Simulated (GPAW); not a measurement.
# N K ELNES/XANES of Ba2ZnN2 (I4/mmm) from DFT, part 2 of 3

Aim: the near-edge shape at the N K edge of Ba2ZnN2 (I4/mmm), and what the core hole does to it.

GPAW 26.7.0; X-ray absorption from dipole matrix elements to empty bands, plane-wave PAW LDA.

So far. Step 2 (The field without a hole): The mesh shows a gap of 0.42 eV, so the hole is first treated in a charged cell, without the excited electron. Step 3 (Spectrum without a core hole, N atom 4): Main maxima below 24 eV (height): 2.7 eV (1.32), 6.5 eV (1.76) and 16.6 eV (1.23). A K edge sees empty p states on the absorber.

## 5. Spectrum with FCH, N atom 4

The holes are 7.2 Å apart. In GPAW the data set carries the hole's charge, so charge=0 means a charged cell and charge=-1 a neutral one. The excited electron is left out and a uniform background balances the charge. After the field has converged, empty bands are computed with the density fixed and the dipole matrix elements are summed.

xas.py reads:

```python
import numpy as np
from ase import Atoms
from ase.parallel import parprint, paropen
from gpaw import GPAW, PW, FermiDirac, Mixer, MixerDif, setup_paths
from gpaw.test import gen
setup_paths.insert(0, '.')
gen('N', name='fch1s', xcname='LDA', corehole=(1, 0, 1), write_xml=True)
from gpaw.mpi import world
world.barrier()

atoms = Atoms('Ba8Zn4N8',
    cell=[[2.076, -2.076, -6.5275],
     [0, -8.304, 0],
     [-8.304, 0, 0]],
    scaled_positions=[[0.6886, 0.32785, 0.67215],
     [0.6886, 0.82785, 0.67215],
     [0.6886, 0.32785, 0.17215],
     [0.6886, 0.82785, 0.17215],
     [0.3114, 0.17215, 0.82785],
     [0.3114, 0.67215, 0.82785],
     [0.3114, 0.17215, 0.32785],
     [0.3114, 0.67215, 0.32785],
     [0, 0, 0],
     [0, 0.5, 0],
     [0, 0, 0.5],
     [0, 0.5, 0.5],
     [0.2822, 0.42945, 0.57055],
     [0.2822, 0.92945, 0.57055],
     [0.2822, 0.42945, 0.07055],
     [0.2822, 0.92945, 0.07055],
     [0.7178, 0.07055, 0.92945],
     [0.7178, 0.57055, 0.92945],
     [0.7178, 0.07055, 0.42945],
     [0.7178, 0.57055, 0.42945]],
    pbc=True)
atoms.calc = calc = GPAW(legacy_gpaw=True, mode=PW(500), xc='LDA', setups={12: 'fch1s'},
    kpts={'size': (2, 2, 2), 'gamma': True}, occupations=FermiDirac(0.02),
    charge=0, mixer=Mixer(0.1, 5, 50), maxiter=150,
    convergence={'density': 0.0001}, txt='scf.txt')
energy = atoms.get_potential_energy() + calc.get_reference_energy()
ef = calc.get_fermi_level()
out = dict(energy=energy, fermi=ef, forces=atoms.get_forces().tolist())
parprint(f'all-electron energy {energy:.4f} eV, Fermi level {ef:.4f} eV')
ev = np.array([[calc.get_eigenvalues(k, s) for k in range(len(calc.get_ibz_k_points()))] for s in range(calc.get_number_of_spins())])
out['homo'], out['lumo'], out['counts'] = ev[ev < ef].max(), ev[ev > ef].min(), sorted(set((ev < ef).sum((0, 2)).tolist()))
out['filled'] = (ev[:, 0] < ef).sum(1).tolist()

from ase.units import Ha
from gpaw.xas import dipole_matrix_elements
nb = int(calc.get_number_of_electrons() / 2) + 270
top, nb = nb, nb + 8 + nb // 12
nscf = calc.fixed_density(kpts={'size': (3, 2, 2), 'gamma': True}, nbands=nb,
    convergence={'bands': top, 'eigenstates': 1e-5}, maxiter=60, txt='nscf.txt')
cell = atoms.cell.array
ops = [cell.T @ U.T @ np.linalg.inv(cell.T) for U in nscf.wfs.kd.symmetry.op_scc]
filled = [84]  # bands filled in the ground state, by spin
E = np.arange(-6, 34, 0.1)
fwhm = np.interp(E, [4, 25], [0.9, 3.5])
Y, X, zero, highest = 0, 0, 1e9, 1e9
for spin in range(nscf.get_number_of_spins()):
    wfs = nscf.wfs
    A = dipole_matrix_elements(wfs.setups[12])
    eps = np.zeros((wfs.kd.nibzkpts, nb))
    d = np.zeros((3, A.shape[1], wfs.kd.nibzkpts, nb), complex)
    for kpt in wfs.kpt_u:
        if kpt.s == spin and 12 in kpt.P_ani:
            eps[kpt.k] = kpt.eps_n * Ha
            d[:, :, kpt.k] = (kpt.weight * wfs.nspins / 2) ** 0.5 * np.inner(A, kpt.P_ani[12])
    world.sum(eps)
    world.sum(d)
    T = np.einsum('amkn,bmkn->abkn', d, d.conj()).real
    T = sum(np.einsum('ai,ijkn,bj->abkn', R, T, R) for R in ops) / len(ops)
    empty = np.ones_like(eps, bool) & (np.arange(nb) >= filled[spin])
    zero, highest = min(zero, eps[empty].min()), min(highest, eps[:, top - 1].min())
    lines = [(eps, T, empty)] if spin == 0 else lines + [(eps, T, empty)]
for eps, T, empty in lines:
    f = np.einsum('aakn->akn', T).reshape(3, -1)
    x = eps.ravel() - zero
    w = np.interp(x, E, fwhm) / 2.35482
    g = np.exp(-0.5 * ((E[:, None] - x) / w) ** 2) / (w * (2 * np.pi) ** 0.5)
    Y = Y + (f * empty.ravel()) @ g.T
    X = X + (f * ~empty.ravel()) @ g.T
out.update(E=E.round(2).tolist(), xas=Y.tolist(), xes=X.tolist(), zero=zero, valid=highest - zero, nk=len(eps), nb=nb)
for i in range(0, len(E), 10):
    parprint(f'{E[i]:7.2f}', *(f'{v:10.3e}' for v in Y[:, i]))
import json
with paropen('out.json', 'w') as f:
    json.dump(out, f)
```

On the command line:

```console
> OMP_NUM_THREADS=1 mpirun -n 4 gpaw python xas.py
```

Numbers of over 12 decimals in the logs are rounded to 6 here.

Output:

```text
Input parameters:
  convergence: {density: 0.0001}
  kpts: {gamma: True,
         size: (2, 2, 2)}
  maxiter: 150
  mixer: {backend: pulay,
          beta: 0.1,
          method: separate,
          nmaxold: 5,
          weight: 50}
  mode: {ecut: 500.0,
         name: pw}
  occupations: {fixmagmom: False,
                name: fermi-dirac,
                width: 0.02}
  setups: {12: fch1s}

Initialize ...

[... PAW data sets ...]

Reference energy: -1975364.050536  # eV

Spin-paired calculation

[... convergence settings ...]
Symmetries present (total): 2
  [... symmetry matrices ...]

8 k-points: 2 x 2 x 2 Monkhorst-Pack grid + [1/4,1/4,1/4]
6 k-points in the irreducible part of the Brillouin zone
       k-points in crystal coordinates                weights
   0:     0.00000000    0.00000000    0.00000000          1/8
   1:     0.00000000    0.50000000    0.00000000          2/8
   2:     0.00000000    0.50000000    0.50000000          1/8
   3:     0.50000000    0.00000000    0.00000000          1/8
   4:     0.50000000    0.50000000    0.00000000          2/8
   5:     0.50000000    0.50000000    0.50000000          1/8

Wave functions: Plane wave expansion
  Cutoff energy: 500.000 eV
  Number of coefficients (min, max): 11409, 11450
  Pulay-stress correction: 0.000000 eV/Ang^3 (de/decut=0.000000)
  Using FFTW library
  Wavefunction extrapolation:
    Improved wavefunction reuse through dual PAW basis

Occupation numbers: Fermi-Dirac:
  width: 0.0200  # eV

Eigensolver
   Davidson(niter=2)

Densities:
  Coarse grid: 40*45*45 grid
  Fine grid: 80*90*90 grid
  Total Charge: 1.000000

Density mixing:
  Method: separate
  Backend: pulay
  Linear mixing parameter: 0.1
  old densities: 5
  Width of damping distribution: 1.1
  Damping of long wavelength oscillations: 50

[... Hamiltonian set-up ...]
Number of atoms: 20
Number of atomic orbitals: 108
Number of bands in calculation: 105
Number of valence electrons: 168
Bands to converge: occupied

... initialized

Initializing position-dependent things.

Density initialized from atomic densities
Creating initial wave functions:
  105 bands from LCAO basis set

                  Zn        Zn

               Zn        Zn
           Ba        Ba
               N         N
         Ba        Ba
           N         N
            N  Ba     N  Ba

         N         N
            Ba        Ba

Atomic positions and initial magnetic moments

Positions:
   0 Ba    -4.152000   -4.152000   -4.494836    ( 0.0000,  0.0000,  0.0000)
   1 Ba    -4.152000   -8.304000   -4.494836    ( 0.0000,  0.0000,  0.0000)
   2 Ba     0.000000   -4.152000   -4.494836    ( 0.0000,  0.0000,  0.0000)
   3 Ba     0.000000   -8.304000   -4.494836    ( 0.0000,  0.0000,  0.0000)
   4 Ba    -6.228000   -2.076000   -2.032663    ( 0.0000,  0.0000,  0.0000)
   5 Ba    -6.228000   -6.228000   -2.032663    ( 0.0000,  0.0000,  0.0000)
   6 Ba    -2.076000   -2.076000   -2.032663    ( 0.0000,  0.0000,  0.0000)
[...]
17 N     -6.228000   -6.228000   -4.685440    ( 0.0000,  0.0000,  0.0000)
  18 N     -2.076000   -2.076000   -4.685440    ( 0.0000,  0.0000,  0.0000)
  19 N     -2.076000   -6.228000   -4.685440    ( 0.0000,  0.0000,  0.0000)

Unit cell:
           periodic     x           y           z      points  spacing
  1. axis:    yes    2.076000   -2.076000   -6.527500    40     0.1632
  2. axis:    yes    0.000000   -8.304000    0.000000    45     0.1759
  3. axis:    yes   -8.304000    0.000000    0.000000    45     0.1759

  Lengths:   7.157360   8.304000   8.304000
  Angles:   90.000000 106.861013  73.138987

Effective grid spacing dv^(1/3) = 0.1771

iter:   1  -162.744340
iter:   2  -144.661154   -0.50  -0.83
iter:   3  -130.828133   -0.55  -0.98
iter:   4  -129.334500   -1.33  -1.28
iter:   5  -128.937454   -1.84  -1.40
iter:   6  -128.464000   -1.88  -1.51
iter:   7  -128.442132   -2.23  -2.05
iter:   8  -128.432499c  -2.74  -2.33
iter:   9  -128.431696c  -3.53  -2.42
iter:  10  -128.430233c  -3.62  -2.54
iter:  11  -128.429286c  -4.09  -2.77
iter:  12  -128.429069c  -4.93  -2.90
iter:  13  -128.429085c  -5.12  -3.04
iter:  14  -128.429097c  -5.61  -3.25
iter:  15  -128.429139c  -5.67  -3.40
iter:  16  -128.429111c  -6.75  -3.60
iter:  17  -128.429078c  -5.81  -3.70
iter:  18  -128.429072c  -6.58  -4.09c
iter:  19  -128.429068c  -6.99  -4.19c
iter:  20  -128.429068c  -7.95c -4.76c

Converged after 20 iterations.

Dipole moment: (-0.249407, 0.249407, 0.427725) |e|*Ang

Energy contributions relative to reference atoms: (reference = -1975364.050536)

Kinetic:         +1.444661
Potential:       -0.270638
External:        +0.000000
XC:            -128.217768
Entropy (-ST):   -0.000060
Local:           -1.385293
SIC:             +0.000000
--------------------------
Free energy:   -128.429098
Extrapolated:  -128.429068

Showing only first 2 kpts
 Kpt  Band  Eigenvalues  Occupancy
  0    82      6.65150    1.99997
  0    83      6.73009    1.99866
  0    84      7.03891    0.00059
  0    85      7.23274    0.00000

  1    82      6.11445    2.00000
  1    83      6.18772    2.00000
  1    84      7.49701    0.00000
[...]
Fermi level: 6.87619

Gap: 0.303 eV
Transition (v -> c):
  (s=0, k=0, n=83, [0.00, 0.00, 0.00]) -> (s=0, k=3, n=84, [0.50, 0.00, 0.00])
Direct/indirect transitions are different
Direct gap: 0.309 eV
Transition at: (s=0, k=0, n=83, [0.00, 0.00, 0.00])

Forces in eV/Ang:
  0 Ba   -0.16758    0.16758   -0.04091
  1 Ba   -0.15167   -0.17241    0.11434
  2 Ba    0.17241    0.15167    0.11434
  3 Ba    0.17383   -0.17383    0.17673
  4 Ba   -0.24775    0.24775   -0.21612
  5 Ba   -0.24613   -0.22428   -0.15535
  6 Ba    0.22428    0.24613   -0.15535
[...]
17 N     0.09737    0.08115   -0.51044
 18 N    -0.08115   -0.09737   -0.51044
 19 N    -0.07335    0.07335   -1.63967
Scalar-relativistic atomic LDA calculation for N (Nitrogen, Z=7)
Core hole in 1s state (1s occupation: 1.0)
300 radial gridpoints.
|------------------------------------------------|
|------------------------------------------------|
[... the atom generator's iteration count ...]

Energy contributions:
-------------------------
Kinetic:      +38.530757
XC:            -4.452581
Potential:    -72.816894
-------------------------
Total:        -38.738717

state      eigenvalue         ekin         rmax
-----------------------------------------------
1s^1.0 :   -16.643762    23.347388        0.145
2s^2.0 :    -1.332146     3.154276        0.915
2p^3.0 :    -0.925852     2.958273        0.782
-----------------------------------------------
(units: Bohr and Hartree)

Generating PAW setup
Kinetic energy of the core from tauc = 23.362075
Cutoffs:
rc(s)=1.140
rc(p)=1.000
rc(d)=1.090
rc(vbar)=1.120
rc(comp)=1.090
rc(nct)=1.140

Kinetic energy of the core states: 23.347388
Charge: 1.0
Core electrons: 1.0
Valence electrons: 5.0
Pseudo-core charge: 0.003881
Shape function alpha=8.417
Pseudo-electron charge 4.904142
state    eigenvalue         norm
--------------------------------
2s(2) :    -1.332146     1.098259
*s    :    -0.332146
2p(3) :    -0.925852     0.901248
*p    :     0.074148
*d    :     0.000000
--------------------------------

Diagonalizing with gridspacing h=0.050

state   all-electron     PAW
-------------------------------
2s:      -1.332146    -1.333594
2p:      -0.925852    -0.929974
*d:                   -0.063788
*f:                   -0.013854
-------------------------------
all-electron energy -1975492.4796 eV, Fermi level 6.8762 eV
[...]
31.00  8.152e-05  8.152e-05  8.053e-05
  32.00  7.658e-05  7.658e-05  7.645e-05
  33.00  7.114e-05  7.114e-05  6.850e-05
```

Run time: 5.8 min. Hardware: 4 MPI ranks of Arm Neoverse V2, shared host; peak memory 0.63 GiB; 23 min of CPU time.

The N K spectrum, N atom 4, full core hole (charged cell) (energy from the lowest empty level; intensity scaled to a mean of 1 over the first 20 eV; polarised curves are means over the symmetry-equivalent atoms):

| E (eV) | isotropic | ε ⊥ c | ε ∥ c |
| --- | --- | --- | --- |
| -2.0 | 0.00 | 0.00 | 0.00 |
| -1.4 | 0.00 | 0.00 | 0.00 |
| -0.8 | 0.00 | 0.00 | 0.01 |
| -0.2 | 0.13 | 0.08 | 0.24 |
| 0.4 | 0.66 | 0.39 | 1.20 |
| 1.0 | 1.09 | 0.65 | 1.98 |
| 1.6 | 1.36 | 0.90 | 2.27 |
| 2.2 | 1.45 | 1.09 | 2.18 |
| 2.8 | 1.28 | 1.20 | 1.44 |
| 3.4 | 1.30 | 1.47 | 0.96 |
| 4.0 | 1.54 | 1.84 | 0.95 |
| 4.6 | 1.71 | 1.97 | 1.19 |
| 5.2 | 1.41 | 1.60 | 1.04 |
| 5.8 | 1.45 | 1.54 | 1.26 |
| 6.4 | 1.51 | 1.49 | 1.56 |
| 7.0 | 1.28 | 1.16 | 1.53 |
| 7.6 | 1.27 | 1.05 | 1.69 |
| 8.2 | 1.06 | 0.82 | 1.54 |
| 8.8 | 0.72 | 0.60 | 0.95 |
| 9.4 | 0.52 | 0.51 | 0.53 |
| 10.0 | 0.43 | 0.45 | 0.40 |
| 10.6 | 0.37 | 0.36 | 0.39 |
| 11.2 | 0.40 | 0.35 | 0.52 |
| 11.8 | 0.53 | 0.42 | 0.77 |
| 12.4 | 0.64 | 0.48 | 0.96 |
| 13.0 | 0.69 | 0.52 | 1.03 |
| 13.6 | 0.79 | 0.64 | 1.09 |
| 14.2 | 0.96 | 0.85 | 1.19 |
| 14.8 | 1.14 | 1.08 | 1.26 |
| 15.4 | 1.26 | 1.28 | 1.22 |
| 16.0 | 1.29 | 1.39 | 1.08 |
| 16.6 | 1.23 | 1.38 | 0.92 |
| 17.2 | 1.08 | 1.22 | 0.79 |
| 17.8 | 0.88 | 0.97 | 0.71 |
| 18.4 | 0.70 | 0.72 | 0.67 |
| 19.0 | 0.58 | 0.54 | 0.67 |
| 19.6 | 0.53 | 0.46 | 0.69 |
| 20.2 | 0.52 | 0.42 | 0.73 |
| 20.8 | 0.54 | 0.42 | 0.78 |
| 21.4 | 0.55 | 0.42 | 0.82 |
| 22.0 | 0.57 | 0.44 | 0.83 |
| 22.6 | 0.57 | 0.46 | 0.80 |
| 23.2 | 0.58 | 0.50 | 0.73 |
| 23.8 | 0.59 | 0.56 | 0.66 |
| 24.4 | 0.63 | 0.64 | 0.61 |
| 25.0 | 0.67 | 0.72 | 0.56 |
| 25.6 | 0.71 | 0.80 | 0.54 |
| 26.2 | 0.73 | 0.84 | 0.53 |
| 26.8 | 0.74 | 0.83 | 0.54 |
| 27.4 | 0.72 | 0.80 | 0.56 |
| 28.0 | 0.69 | 0.75 | 0.59 |
| 28.6 | 0.67 | 0.70 | 0.61 |
| 29.2 | 0.66 | 0.67 | 0.63 |
| 29.8 | 0.66 | 0.66 | 0.64 |
| 30.4 | 0.65 | 0.66 | 0.64 |
| 31.0 | 0.64 | 0.65 | 0.64 |
| 31.6 | 0.63 | 0.63 | 0.62 |

Main maxima below 24 eV (height): 2.1 eV (1.46), 4.4 eV (1.74), 6.2 eV (1.55) and 15.9 eV (1.29). 

The hole costs E(hole) − E(ground) = 392.82 eV, and the lowest empty level of the hole cell on the spectrum's mesh lies at 7.04 eV, which puts the zero at 399.85 eV. One term is added: -7.76 eV, since the hole is spin-paired here and a spin-polarised one costs that much less in the free atom (computed apart). The photon energy is then 392.09 eV. The functional and the charged cell's background leave an error in such absolute values: in the free atom LDA prices this hole 3.5 eV below PBE (computed apart), and PBE is itself good to a few eV.

## 6. Spectrum with XCH, N atom 4

The holes are 7.2 Å apart. In GPAW the data set carries the hole's charge, so charge=0 means a charged cell and charge=-1 a neutral one. The excited electron is kept in the cell, where it fills the lowest empty states and screens the hole. After the field has converged, empty bands are computed with the density fixed and the dipole matrix elements are summed.

Changed against the first core-hole run: core hole to XCH, with the smearing that suits a partly filled band.

xas.py, as its differences from that of step 5:

```diff
@@ -36,4 +36,4 @@
 atoms.calc = calc = GPAW(legacy_gpaw=True, mode=PW(500), xc='LDA', setups={12: 'fch1s'},
-    kpts={'size': (2, 2, 2), 'gamma': True}, occupations=FermiDirac(0.02),
-    charge=0, mixer=Mixer(0.1, 5, 50), maxiter=150,
+    kpts={'size': (2, 2, 2), 'gamma': True}, occupations=FermiDirac(0.04),
+    charge=-1, mixer=Mixer(0.1, 5, 50), maxiter=150,
     convergence={'density': 0.0001}, txt='scf.txt')
```

Output:

```text
Input parameters:
  charge: -1
  convergence: {density: 0.0001}
  kpts: {gamma: True,
         size: (2, 2, 2)}
  maxiter: 150
  mixer: {backend: pulay,
          beta: 0.1,
          method: separate,
          nmaxold: 5,
          weight: 50}
  mode: {ecut: 500.0,
         name: pw}
  occupations: {fixmagmom: False,
                name: fermi-dirac,
                width: 0.04}
  setups: {12: fch1s}

Initialize ...
[...]
*p    :     0.074148
*d    :     0.000000
--------------------------------

Diagonalizing with gridspacing h=0.050

state   all-electron     PAW
-------------------------------
2s:      -1.332146    -1.333594
2p:      -0.925852    -0.929974
*d:                   -0.063788
*f:                   -0.013854
-------------------------------
all-electron energy -1975485.3052 eV, Fermi level 7.4140 eV
[...]
32.00  7.659e-05  7.659e-05  7.646e-05
  33.00  7.117e-05  7.117e-05  6.860e-05
[key lines of the parts left out:]
Converged after 18 iterations.
Dipole moment: (-0.233412, 0.233412, 0.389517) |e|*Ang
Free energy:   -121.269838
Fermi level: 7.41401
```

Elapsed: 5.9 min, on 4 MPI ranks; peak memory 0.62 GiB; 23 min of CPU time.

| E (eV) | first run | this run |
| --- | --- | --- |
| -2.0 | 0.00 | 0.00 |
| -1.0 | 0.00 | 0.00 |
| 0.0 | 0.27 | 0.21 |
| 1.0 | 1.09 | 1.00 |
| 2.0 | 1.46 | 1.50 |
| 3.0 | 1.23 | 1.26 |
| 4.0 | 1.54 | 1.53 |
| 5.0 | 1.50 | 1.51 |
| 6.0 | 1.52 | 1.53 |
| 7.0 | 1.28 | 1.30 |
| 8.0 | 1.16 | 1.18 |
| 9.0 | 0.63 | 0.64 |
| 10.0 | 0.43 | 0.43 |
| 11.0 | 0.38 | 0.38 |
| 12.0 | 0.58 | 0.57 |
| 13.0 | 0.69 | 0.69 |
| 14.0 | 0.90 | 0.90 |
| 15.0 | 1.19 | 1.19 |
| 16.0 | 1.29 | 1.29 |
| 17.0 | 1.14 | 1.14 |
| 18.0 | 0.82 | 0.82 |
| 19.0 | 0.58 | 0.59 |
| 20.0 | 0.52 | 0.53 |
| 21.0 | 0.54 | 0.55 |
| 22.0 | 0.57 | 0.57 |
| 23.0 | 0.57 | 0.58 |
| 24.0 | 0.60 | 0.61 |
| 25.0 | 0.67 | 0.67 |
| 26.0 | 0.73 | 0.73 |
| 27.0 | 0.73 | 0.73 |
| 28.0 | 0.69 | 0.69 |
| 29.0 | 0.66 | 0.66 |
| 30.0 | 0.65 | 0.65 |
| 31.0 | 0.64 | 0.64 |

Against the first run the r.m.s. difference is 2 %. The highest intensity below 16 eV goes from 4.4 eV (1.74) to 4.5 eV (1.73).

The photon energy of the zero moves by +0.14 eV.

(Part 2 of 3 ends here.)

[Banner, clock and machine lines of the logs are left out without a mark of their own.]

[Logs are printed without paths, hosts, clocks, repeated set-up lines and the standing remarks that a program may print on its own settings, such as how far it seeks lower states.]

[Hosts, paths, dates, database ids (printed as entryN), source tags and the programs' standing remarks are cut or masked in the printed files.]

[Lists of maxima count a maximum above −3 eV only where it reaches 4 % of the highest in the window and stands out from its surroundings by 2 % of it (1.5 % where it reaches 55 %); shoulders and weaker maxima are passed over, and of the rest the first, up to two pre-edge ones and the few strongest are named.]
